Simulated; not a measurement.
# C_Si (site 1) in SiC (P6_3mc), charge −1

How does the lattice of SiC (P6_3mc) respond to C_Si (site 1) at charge −1, and which states lie at the filling edge? The model is a cell of 108 host atoms with 1 Si taken out and 1 C put in.

Program: an electronic-structure code. Level of theory: plane-wave PAW DFT, r2SCAN; relaxation and single points of a defect supercell at fixed charge in a uniform background. Results are calculated unless marked as measured.

## (1) Set-up

The cell holds 108 atoms: 53 Si and 55 C. Cell: a = 9.236 Å, b = 9.236 Å, c = 15.108 Å, α = 90.0°, β = 90.0°, γ = 120.0°. It derives from SiC (space group P6_3mc). Nearest the centre at fractional (0.667, 0.667, 0.500): C101 at 0.00 Å, C71 at 1.89 Å, C107 at 1.89 Å, C59 at 1.89 Å, C104 at 1.89 Å, Si77 at 3.08 Å, Si53 at 3.08 Å, Si5 at 3.08 Å. The cell carries charge −1.

Screening for the image-charge correction: ε∞ = (7.09, 7.09, 7.35), ε0 = (10.43, 10.43, 10.95), computed on the host (DFPT, PBEsol, on the r2SCAN cell), and a cell off the functional's own equilibrium shifts the ionic part.

The cell's shortest repeat is 9.2 Å.

The total moment is held at 1 μB.

## (2) Relaxation, r2SCAN

Random displacements of about 0.05 Å break the site symmetry at the start, so that the relaxation can reach a distorted minimum if there is one. Forces are taken at one point at (¼, ¼, ¼). The cell holds 1 electron more than the neutral one, with a uniform background that keeps it neutral on the whole. The electron count is odd, so at least one spin is unpaired; this run locks the moment at 1 μB.

Input file qm1_M1.relax/input.yaml:

```yaml
crystal:
  lattice:
    - [3.07866498, 0.0, 0.0]
    - [-1.53933249, 2.66620208, 0.0]
    - [0.0, 0.0, 15.1078644]
  atoms:
    - { symbol: Si, position: [0.33333333, 0.66666667, 0.8329854] }
    - { symbol: Si, position: [0.66666667, 0.33333333, 0.3329854] }
    - { symbol: Si, position: [0.66666667, 0.33333333, 0.66650102] }
    - { symbol: Si, position: [0.33333333, 0.66666667, 0.16650102] }
    - { symbol: Si, position: [0.0, 0.0, 0.49972248] }
    - { symbol: Si, position: [0.0, 0.0, 0.99972248] }
    - { symbol: C, position: [0.0, 0.0, 0.87436694] }
    - { symbol: C, position: [0.0, 0.0, 0.37436694] }
    - { symbol: C, position: [0.33333333, 0.66666667, 0.70799668] }
    - { symbol: C, position: [0.66666667, 0.33333333, 0.20799668] }
    - { symbol: C, position: [0.66666667, 0.33333333, 0.54152848] }
    - { symbol: C, position: [0.33333333, 0.66666667, 0.04152848] }
  supercell: [3, 3, 1]
  defects: [{ substitution: { at: 100, symbol: C } }]
total_charge: -1
basis:
  ecutwfc: 500
  xc_grid: 2
hamiltonian:
  xc: r2scan
  pseudopotentials: { kind: paw, paw: { folder: soft_1 } }
kpoints:
  mp_grid: { grid: [1, 1, 1], shift: [0.25, 0.25, 0.25] }
magnetization:
  spin_polarized: true
  initial_magnetization: 1
  spin_locking: { lock_magnetization: hard }
scf:
  occupations: { method: fixed }
  max_iter: 60
output:
  forces: true
  charged_corrections:
    epsilon: [7.09, 7.09, 7.35]
    static_epsilon: [10.43, 10.43, 10.95]
relax:
  f_tol: 0.02
  max_steps: 80
  random_displacement: { amplitude: 0.05, seed: 2835 }
checkpoint:
  write: "../qm1_M1.relax.run"
  compress: false
  write_wavefunctions: true
  write_every: 100000
```

The run is started by

```console
> dft run input.yaml --threads 4 --pin off --max-ram 15073MiB --backend cpu --events-out ev --progress --plain --runs-dir out
```

Numbers of over 12 decimals in the logs are rounded to 6 here.

The program printed:

```text
[... repeated set-up lines and file paths are left out, and long positions are rounded to six places ...]
Warning: This run holds its total moment fixed (magnetization.spin_locking.lock_magnetization: hard) and mixes its density by anderson or broyden (scf.mixing.algorithm, typed or taken by auto). [...]
Engine: dft, aarch64-unknown-linux-gnu
Pseudopotentials: kind: paw
Pseudopotential: Si, paw, valence charge 4, recommended cutoff 500 eV (meta_gga), soft_1/Si.paw
Pseudopotential: C, paw, valence charge 4, recommended cutoff 500 eV (meta_gga), soft_1/C.paw
Functional definition: r2SCAN
  parameter k0 = 0.174
  parameter k1 = 0.065
  parameter a1 = 4.9479
  exchange = r2scan_x(k0 = k0, k1 = k1, a1 = a1)
  correlation = r2scan_c
Crystal: 108 atoms, lattice volume = 1116.095 Å³
Basis set: ecut = 500 eV, 28399 PW (Γ), exchange–correlation on 144×144×240 points (8 copies of the dense FFT grid, shifted against one another)
Bands: 325, of which v1, the nominal top of the filled ones, is band 217 counted from 1 (216 counted from 0)
Symmetry: 1 space group operations
k-points: 1
Non-local potential: Si, projectors of the file, l = 0: 2, l = 1: 2, l = 2: 1
Non-local potential: C, projectors of the file, l = 0: 2, l = 1: 2, l = 2: 1
PAW form: soft (Blöchl's): semilocal exchange-correlation on the pseudo side does not see the compensation charge
PAW frozen core: Si, regenerated for the run's functional (the file was generated under x = pbe(κ = 0.804, μ = 0.219515), c = pbe(β = 0.066725))
PAW frozen core: C, regenerated for the run's functional (the file was generated under x = pbe(κ = 0.804, μ = 0.219515), c = pbe(β = 0.066725))
PAW one-centre angular grid: Si, 302 points (default); XC on 160 Gauss nodes
PAW one-centre angular grid: C, 302 points (default); XC on 219 of its mesh's 2255 points in the sphere
Initial density: superposition of atomic densities (chi_scale 0.1, normalization cell)
Starting moments: Σ|m| = 1 μB on 108 of 108 sites
Initial wavefunctions: pseudopotential atomic-orbital guess
Functional: x = r2scan, c = r2scan; τ floored in thin density (d = 2e-4 eV/Å³)
SCF iter   1: F=—  HF=-47797.750786 eV  |F-HF|=—  |Δ(HF+E_count)|=         —  Δρ=7.12e-2 (↑7.06e-2 ↓7.12e-2)  dr2=2.77e2  dr2_τ=7.31e0  dr2_m=4.07e-3  M=1.000 μB ∫|m|=1.001 μB  β_m=1.20  ethr=3.10e-3  ⟨swp⟩=5.0  Hψ=2226  notcnv=0  defer=208
preconditioner: auto → Resta (q_TF=auto, 2.330 Å⁻¹)  ε∞=3.9  [insulator: Δε(μ)=0.137 eV  Ē_g=13.691 eV  n_scr=244 (ndim 8)  ℏωp=23.1 eV  f_vac=0.000  ε∞_Penn≈3.9]
spin=Collinear: Resta preconditioning applied to the charge; magnetization (m = ρ↑ − ρ↓) channel mixes plain (no charge-response kernel on spin).
SCF iter   2: F=—  HF=-47743.573528 eV  |F-HF|=—  |Δ(HF+E_count)|=    5.42e1  Δρ=4.12e-2 (↑4.12e-2 ↓4.12e-2)  dr2=8.97e1  dr2_τ=3.82e-1  dr2_m=2.08e-4  M=1.000 μB ∫|m|=1.096 μB  β_m=1.20  ethr=3.10e-3  ⟨swp⟩=3.0  Hψ=1114  notcnv=0  defer=211  κ⁻¹=1.0e0(r=1)
SCF iter   3: F=—  HF=-47727.151321 eV  |F-HF|=—  |Δ(HF+E_count)|=    1.64e1  Δρ=1.59e-2 (↑1.59e-2 ↓1.59e-2)  dr2=7.97e0  dr2_τ=3.51e-2  dr2_m=1.69e-4  M=1.000 μB ∫|m|=1.162 μB  β_m=1.20  ethr=3.10e-3  ⟨swp⟩=3.0  Hψ=1110  notcnv=0  defer=211  κ⁻¹=6.2e-2(r=2)
SCF iter   4: F=—  HF=-47727.835874 eV  |F-HF|=—  |Δ(HF+E_count)|=   6.85e-1  Δρ=1.03e-2 (↑1.03e-2 ↓1.03e-2)  dr2=2.70e0  dr2_τ=1.49e-2  dr2_m=1.29e-4  M=1.000 μB ∫|m|=1.155 μB  β_m=1.20  ethr=1.84e-3  ⟨swp⟩=2.5  Hψ=847  notcnv=0  defer=213  κ⁻¹=4.8e-3(r=3)
SCF iter   5: F=—  HF=-47728.272370 eV  |F-HF|=—  |Δ(HF+E_count)|=   4.36e-1  Δρ=2.18e-3 (↑2.18e-3 ↓2.17e-3)  dr2=1.93e-1  dr2_τ=1.49e-3  dr2_m=9.31e-5  M=1.000 μB ∫|m|=1.149 μB  β_m=1.20  ethr=6.24e-4  ⟨swp⟩=2.5  Hψ=611  notcnv=0  defer=213  κ⁻¹=3.2e-4(r=4)
SCF iter   6: F=—  HF=-47728.297052 eV  |F-HF|=—  |Δ(HF+E_count)|=   2.47e-2  Δρ=6.87e-4 (↑6.87e-4 ↓6.86e-4)  dr2=3.72e-2  dr2_τ=1.54e-4  dr2_m=4.46e-4  M=1.000 μB ∫|m|=1.149 μB  β_m=1.20  ethr=4.45e-5  ⟨swp⟩=2.5  Hψ=774  notcnv=0  defer=213  κ⁻¹=6.3e-5(r=5)
SCF iter   7: F=—  HF=-47728.297425 eV  |F-HF|=—  |Δ(HF+E_count)|=   3.74e-4  Δρ=5.92e-4 (↑5.86e-4 ↓5.92e-4)  dr2=1.89e-2  dr2_τ=6.14e-5  dr2_m=1.03e-4  M=1.000 μB ∫|m|=1.145 μB  β_m=1.20  ethr=8.59e-6  ⟨swp⟩=2.0  Hψ=448  notcnv=0  defer=213  κ⁻¹=6.0e-6(r=6)
SCF iter   8: F=—  HF=-47728.299686 eV  |F-HF|=—  |Δ(HF+E_count)|=   2.26e-3  Δρ=2.70e-4 (↑2.70e-4 ↓2.42e-4)  dr2=9.19e-3  dr2_τ=1.25e-5  dr2_m=7.16e-5  M=1.000 μB ∫|m|=1.146 μB  β_m=1.20  ethr=4.36e-6  ⟨swp⟩=3.5  Hψ=896  notcnv=0  defer=213  κ⁻¹=5.9e-7(r=7)
SCF iter   9: F=—  HF=-47728.298893 eV  |F-HF|=—  |Δ(HF+E_count)|=   7.94e-4  Δρ=2.00e-4 (↑2.00e-4 ↓1.92e-4)  dr2=1.69e-3  dr2_τ=9.98e-6  dr2_m=1.04e-5  M=1.000 μB ∫|m|=1.144 μB  β_m=1.20  ethr=2.12e-6  ⟨swp⟩=1.0  Hψ=650  notcnv=0  defer=213  κ⁻¹=5.8e-7(r=8)
SCF iter  10: F=—  HF=-47728.299274 eV  |F-HF|=—  |Δ(HF+E_count)|=   3.81e-4  Δρ=3.95e-5 (↑3.95e-5 ↓3.77e-5)  dr2=1.95e-4  dr2_τ=3.62e-7  dr2_m=2.50e-6  M=1.000 μB ∫|m|=1.143 μB  β_m=1.20  ethr=3.91e-7  ⟨swp⟩=2.0  Hψ=771  notcnv=0  defer=213  κ⁻¹=3.6e-7(r=8)
SCF iter  11: F=—  HF=-47728.299276 eV  |F-HF|=—  |Δ(HF+E_count)|=   1.69e-6  Δρ=2.00e-5 (↑1.94e-5 ↓2.00e-5)  dr2=1.58e-5  dr2_τ=7.10e-8  dr2_m=4.76e-8  M=1.000 μB ∫|m|=1.144 μB  β_m=1.20  ethr=4.51e-8  ⟨swp⟩=2.0  Hψ=602  notcnv=0  defer=213  κ⁻¹=2.7e-6(r=8)
SCF iter  12: F=-47728.299272 eV  HF=-47728.299272 eV  |F-HF|=6.55e-7  |Δ(HF+E_count)|=   3.25e-6  Δρ=9.09e-6 (↑9.09e-6 ↓8.48e-6)  dr2=2.28e-6  dr2_τ=1.70e-8  dr2_m=3.45e-8  M=1.000 μB ∫|m|=1.144 μB  ethr=2.31e-9  ⟨swp⟩=4.0  Hψ=1692  notcnv=0
SCF 1 converged in 12 iterations: F = -47728.299272 eV  dr2 = 2.28e-6
  greatest PAW one-centre occupation: 0.670 electrons in one spin orbital (limit 2), on the C atom at site 35 (counted from 0), in its partial waves of l = 0
relax step   1: F+E_penalty+E_count = -47728.29927169 eV  Δ(F+E_penalty+E_count) = +0.000e0 eV  max|allowed force component| = 2.773e0 eV/Å  Δτ_max = 0.0000 Å  (12 SCF iters, dr2 threshold 1.00e-5 eV, accepted)
[... the SCF cycles and remarks between the steps are left out from here to the last step ...]
relax step   2: F+E_penalty+E_count = -47731.55614846 eV  Δ(F+E_penalty+E_count) = -3.257e0 eV  max|allowed force component| = 1.886e0 eV/Å  Δτ_max = 0.1356 Å  (9 SCF iters, dr2 threshold 1.00e-4 eV, accepted)
relax step   3: F+E_penalty+E_count = -47732.72063475 eV  Δ(F+E_penalty+E_count) = -1.164e0 eV  max|allowed force component| = 2.169e-1 eV/Å  Δτ_max = 0.1313 Å  (9 SCF iters, dr2 threshold 1.00e-4 eV, accepted)
relax step   4: F+E_penalty+E_count = -47732.72725278 eV  Δ(F+E_penalty+E_count) = -6.618e-3 eV  max|allowed force component| = 1.041e-1 eV/Å  Δτ_max = 0.0135 Å  (8 SCF iters, dr2 threshold 2.94e-6 eV, accepted)
relax step   5: F+E_penalty+E_count = -47732.72958359 eV  Δ(F+E_penalty+E_count) = -2.331e-3 eV  max|allowed force component| = 1.467e-2 eV/Å  Δτ_max = 0.0037 Å  (6 SCF iters, dr2 threshold 6.78e-7 eV, accepted)
iter 1 solved again at ethr=1.28e-10 eV; its pass at ethr=3.10e-3 eV (dr2=5.56e-7 eV) is discarded
SCF iter   1: F=—  HF=-47732.729584 eV  |F-HF|=—  |Δ(HF+E_count)|=         —  Δρ=3.66e-6 (↑3.63e-6 ↓3.66e-6)  dr2=5.56e-7  dr2_τ=2.07e-9  dr2_m=2.82e-9  M=1.000 μB ∫|m|=1.142 μB  β_m=1.20  ethr=1.28e-10  ⟨swp⟩=1.0  Hψ=1464  notcnv=0  defer=211
SCF iter   2: F=—  HF=-47732.729584 eV  |F-HF|=—  |Δ(HF+E_count)|=   5.48e-8  Δρ=2.66e-6 (↑2.66e-6 ↓2.66e-6)  dr2=2.54e-7  dr2_τ=1.15e-9  dr2_m=1.60e-10  M=1.000 μB ∫|m|=1.142 μB  β_m=1.20  ethr=1.28e-10  ⟨swp⟩=1.5  Hψ=443  notcnv=0  defer=211  κ⁻¹=1.0e0(r=1)
SCF iter   3: F=—  HF=-47732.729584 eV  |F-HF|=—  |Δ(HF+E_count)|=   9.12e-8  Δρ=1.17e-6 (↑1.17e-6 ↓1.13e-6)  dr2=6.38e-8  dr2_τ=3.20e-10  dr2_m=4.83e-10  M=1.000 μB ∫|m|=1.142 μB  β_m=1.20  ethr=2.31e-11  ⟨swp⟩=2.0  Hψ=1728  notcnv=0  κ⁻¹=3.3e-2(r=2)
SCF iter   4: F=-47732.729584 eV  HF=-47732.729584 eV  |F-HF|=1.02e-8  |Δ(HF+E_count)|=   1.09e-8  Δρ=8.74e-7 (↑8.74e-7 ↓8.71e-7)  dr2=3.14e-8  dr2_τ=1.28e-10  dr2_m=2.97e-11  M=1.000 μB ∫|m|=1.142 μB  ethr=1.47e-11  ⟨swp⟩=3.0  Hψ=1127  notcnv=0
SCF 6 converged in 4 iterations: F = -47732.729584 eV  dr2 = 3.14e-8
relax step   6: F+E_penalty+E_count = -47732.72958378 eV  Δ(F+E_penalty+E_count) = -1.828e-7 eV  max|allowed force component| = 1.468e-2 eV/Å  Δτ_max = 0.0000 Å  (4 SCF iters, accepted)
NSCF: frozen V_eff on 1 k-points
the band table was solved once a step of the walk had ended and its energy, with any forces and stress, was formed, with the checks that follow a solve (3486 applications of the Hamiltonian). They found nothing against the state; [...]
iter 1 solved again at ethr=7.28e-12 eV; its pass at ethr=3.10e-3 eV (dr2=3.15e-8 eV) is discarded
SCF iter   1: F=—  HF=-47732.729584 eV  |F-HF|=—  |Δ(HF+E_count)|=         —  Δρ=8.75e-7 (↑8.75e-7 ↓8.72e-7)  dr2=3.14e-8  dr2_τ=1.28e-10  dr2_m=2.93e-11  M=1.000 μB ∫|m|=1.142 μB  β_m=1.20  ethr=7.28e-12  ⟨swp⟩=1.0  Hψ=1806  notcnv=0
SCF iter   2: F=-47732.729584 eV  HF=-47732.729584 eV  |F-HF|=9.92e-9  |Δ(HF+E_count)|=   6.80e-9  Δρ=6.78e-7 (↑6.77e-7 ↓6.78e-7)  dr2=1.58e-8  dr2_τ=7.61e-11  dr2_m=8.89e-12  M=1.000 μB ∫|m|=1.142 μB  ethr=7.24e-12  ⟨swp⟩=2.0  Hψ=1091  notcnv=0
SCF 7 converged in 2 iterations: F = -47732.729584 eV  dr2 = 1.58e-8
NSCF: frozen V_eff on 1 k-points
the band table was solved once a step of the walk had ended and its energy, with any forces and stress, was formed, with the checks that follow a solve (2098 applications of the Hamiltonian). They found nothing against the state; [...]
SCF converged after 2 iterations
Stability not checked: this state was not tested for a lower state beside it, because the mixer in use, unlike msr1, does not test its closes by its own steps (another_mixer; see scf.mixing.algorithm and scf.lower_state_search)
Magnetization: 1.0000 μB (217.0000 up, 216.0000 down)
Absolute magnetization: 1.1463 μB (∫|ρ↑−ρ↓|, with the PAW one-centre terms)
Spin contamination: 0.0007 ħ² per cell (⟨S²⟩ above its minimum at these occupations)
Per-site moments (μB) at R_I (Å): [(0.00118632, 0.775816), (0.00139815, 0.775558), (0.00202279, 0.775979), [... 105 left out ...]
Free energy (F): -47732.729584 eV
Harris-Foulkes:  -47732.729584 eV  (|F-HF|=9.92e-9)
Internal energy: -47732.729584 eV  (E = F + TS)
E sigma→0 (E₀):  -47732.729584 eV
Fermi energy:    12.082053 (↑ 12.082053, ↓ 9.062454) eV
--- Per-component energies (eV) ---
  E_band       = 1338.026516
  E_kinetic    = 7240.002113
  E_local      = -5225.293346  (includes V_loc(G=0)·N_el)
  E_nonlocal   = 2380.055573
  E_hartree    = 1764.412042
  E_xc         = -5471.173734
  E_vxc        = -6375.134858  (∫ρ·V_xc dr)
  E_paw        = -33055.322723  (= ΣΔE_a)
  E_vpaw       = -508.251892  (= ΣTr[D̂ρ^β])
  E_aug_tail   = 0.000792  (compensation charges beyond the density's cutoff)
  E_vtau       = 297.824178  (kinetic-family band-sum trace: ∫τ·v_τ [+ j·A + Jᵃ·Aᵃ] dr)
  E_ewald      = -15359.996783
  E_core_change = -5.413518  (= ΣΔE_core)
  E_smearing   = -0.000000  (= −TS)
  E_closure    = 0.000000  (closes the sum)
  E_deformation_potential = -17.965725  (in the stress; not in F)
  Σ components = -47732.729584   (vs F -47732.729584, Δ=0.00e0)
--- Forces (eV/Å), atoms counted from 1 ---
  atom   1  Si    -0.00144174     0.00055401    -0.00601504
  atom   2  Si    -0.00371169    -0.00041314    -0.00055286
  [... 2 atoms left out ...]
  atom   5  Si     0.00322945     0.00141076     0.00381866
  [... 47 atoms left out ...]
  atom  53  Si     0.00325632    -0.00019165     0.00392695
  [... 5 atoms left out ...]
  atom  59  C     -0.00253299     0.00515113    -0.00344211
  [... 5 atoms left out ...]
  atom  65  Si     0.00333835     0.00560881     0.00321721
  [... 5 atoms left out ...]
  atom  71  C     -0.00386060     0.00405191     0.00773960
  [... 5 atoms left out ...]
  atom  77  Si    -0.00426421    -0.00427914     0.00008084
  [... 11 atoms left out ...]
  atom  89  Si    -0.00138468    -0.00335501     0.00494920
  [... 11 atoms left out ...]
  atom 101  C      0.00671743     0.00208746     0.00000142
  [... 2 atoms left out ...]
  atom 104  C     -0.00045746    -0.00182096     0.00642652
  [... 2 atoms left out ...]
  atom 107  C     -0.01465839    -0.00432112     0.00054838
  [... 1 atom left out ...]
  max |Σ_I F_I| component: 4.81e-2 eV/Å
--- Charged-cell corrections in eV (Makov–Payne, q = -1.000 e, ε = [10.430, 10.430, 10.950]) ---
  F (periodic)     = -47732.729584  (uncorrected; the corrections below are reported, never added to it)
  E_corr1          = +0.166523  (monopole, q²α_M/2ε̄L, of the cell on which ε is isotropic)
  F Makov-Payne    = -47732.563061  (F + E_corr1; no measured alignment; for a localised charge, not one spread in a band: unchecked)
  no potential alignment in this run, which stands beside a crystal: run the host's input off dft write-host-input, and read the two finished runs by dft place-levels (neither reads a slab, a wire or a sheet, whose cell leaves a vacuum)
--- Band table (eV) ---
  k-point 0 ↑: bands = ["-6.6886", "-6.3555", "-6.1349", "-6.0111", [... 317 left out ...] "17.9752", "17.9996", "18.0422", "18.0759"]
  k-point 0 ↓: bands = ["-6.6755", "-6.3401", "-6.1199", "-5.9955", [... 317 left out ...] "17.9940", "18.0187", "18.0588", "18.0959"]
--- Relaxed structure (6 steps of the walk, 6 accepted, 0 SCFs on fresh bases) ---
  F+E_penalty+E_count = -47732.72958378 eV   max|allowed force component| = 1.468e-2 eV/Å
  atoms:
    - { symbol: Si, position: [0.112582, 0.221492, 0.832833] }
    - { symbol: Si, position: [0.221392, 0.111680, 0.333205] }
    [... 2 atoms left out ...]
    - { symbol: Si, position: [-0.005125, -0.002481, 0.499154] }
    [... 47 atoms left out ...]
    - { symbol: Si, position: [0.335772, 0.338411, 0.499180] }
    [... 5 atoms left out ...]
    - { symbol: C, position: [0.567378, 0.467700, 0.537094] }
    [... 5 atoms left out ...]
    - { symbol: Si, position: [0.335726, 0.665294, 0.498964] }
    [... 5 atoms left out ...]
    - { symbol: C, position: [0.566859, 0.766676, 0.537371] }
    [... 5 atoms left out ...]
    - { symbol: Si, position: [0.668228, -0.002213, 0.498961] }
    [... 11 atoms left out ...]
    - { symbol: Si, position: [0.668684, 0.338642, 0.499085] }
    [... 11 atoms left out ...]
    - { symbol: C, position: [0.666242, 0.667089, 0.499611] }
    [... 2 atoms left out ...]
    - { symbol: C, position: [0.665555, 0.667550, 0.387761] }
    [... 2 atoms left out ...]
    - { symbol: C, position: [0.865658, 0.766038, 0.537111] }
    [... 1 atom left out ...]
```

Elapsed: 7.2 min, on 4 threads of Arm Neoverse V2, shared host; peak memory 5.2 GiB.

The steps of the relaxation:

```
step  energy less that of the first step (eV)  largest force component (eV/Å)
   1                                   0.0000                          2.7731
   2                                  -3.2569                          1.8858
   3                                  -4.4214                          0.2169
   4                                  -4.4280                          0.1041
   5                                  -4.4303                          0.0147
   6                                  -4.4303                          0.0147
```

The atoms that moved most (Å, from the sites as typed, ahead of the random displacement, the mean shift of all atoms taken out):

```
atom      dx      dy      dz  length
C104  -0.018   0.007   0.202   0.203
C107  -0.164  -0.094  -0.067   0.201
 C59  -0.002   0.186  -0.067   0.198
 C71   0.152  -0.089  -0.063   0.186
Si98  -0.026  -0.005   0.052   0.058
Si50  -0.012   0.020   0.053   0.057
Si51   0.001   0.039  -0.038   0.054
Si99  -0.033  -0.018  -0.038   0.053
```

The largest force component ends at 0.0147 eV/Å, within the tolerance of 0.02 eV/Å. The energy fell by 4.43 eV, counted from the randomly displaced start.

Neighbours of C101 at the end:

```
atom  distance (Å)
C104         1.690
 C71         1.691
 C59         1.692
C107         1.693
Si98         3.029
Si50         3.029
Si63         3.030
Si51         3.033
Si62         3.034
Si99         3.036
 Si5         3.044
Si53         3.044
Si65         3.044
Si89         3.045
Si29         3.045
Si77         3.045
```

Among the atoms that came to bonding distance: C59–C101 1.69 Å (from 1.89); C71–C101 1.69 Å (from 1.89); C104–C101 1.69 Å (from 1.89).

[end of part 1 of 2]

[Logs are printed without paths, hosts, clocks, repeated set-up lines and the standing remarks that a program may print on its own settings, such as how far it seeks lower states.]

[Hosts, paths, dates, database ids (printed as entryN), source tags and the programs' standing remarks are cut or masked in the printed files.]

[A defect's name tells the site on which it was built; relaxed atoms can leave that site.]

[For some hosts the program warned that the k-mesh of the response run may be too coarse for force constants and the static dielectric constant; such warnings are not shown here.]
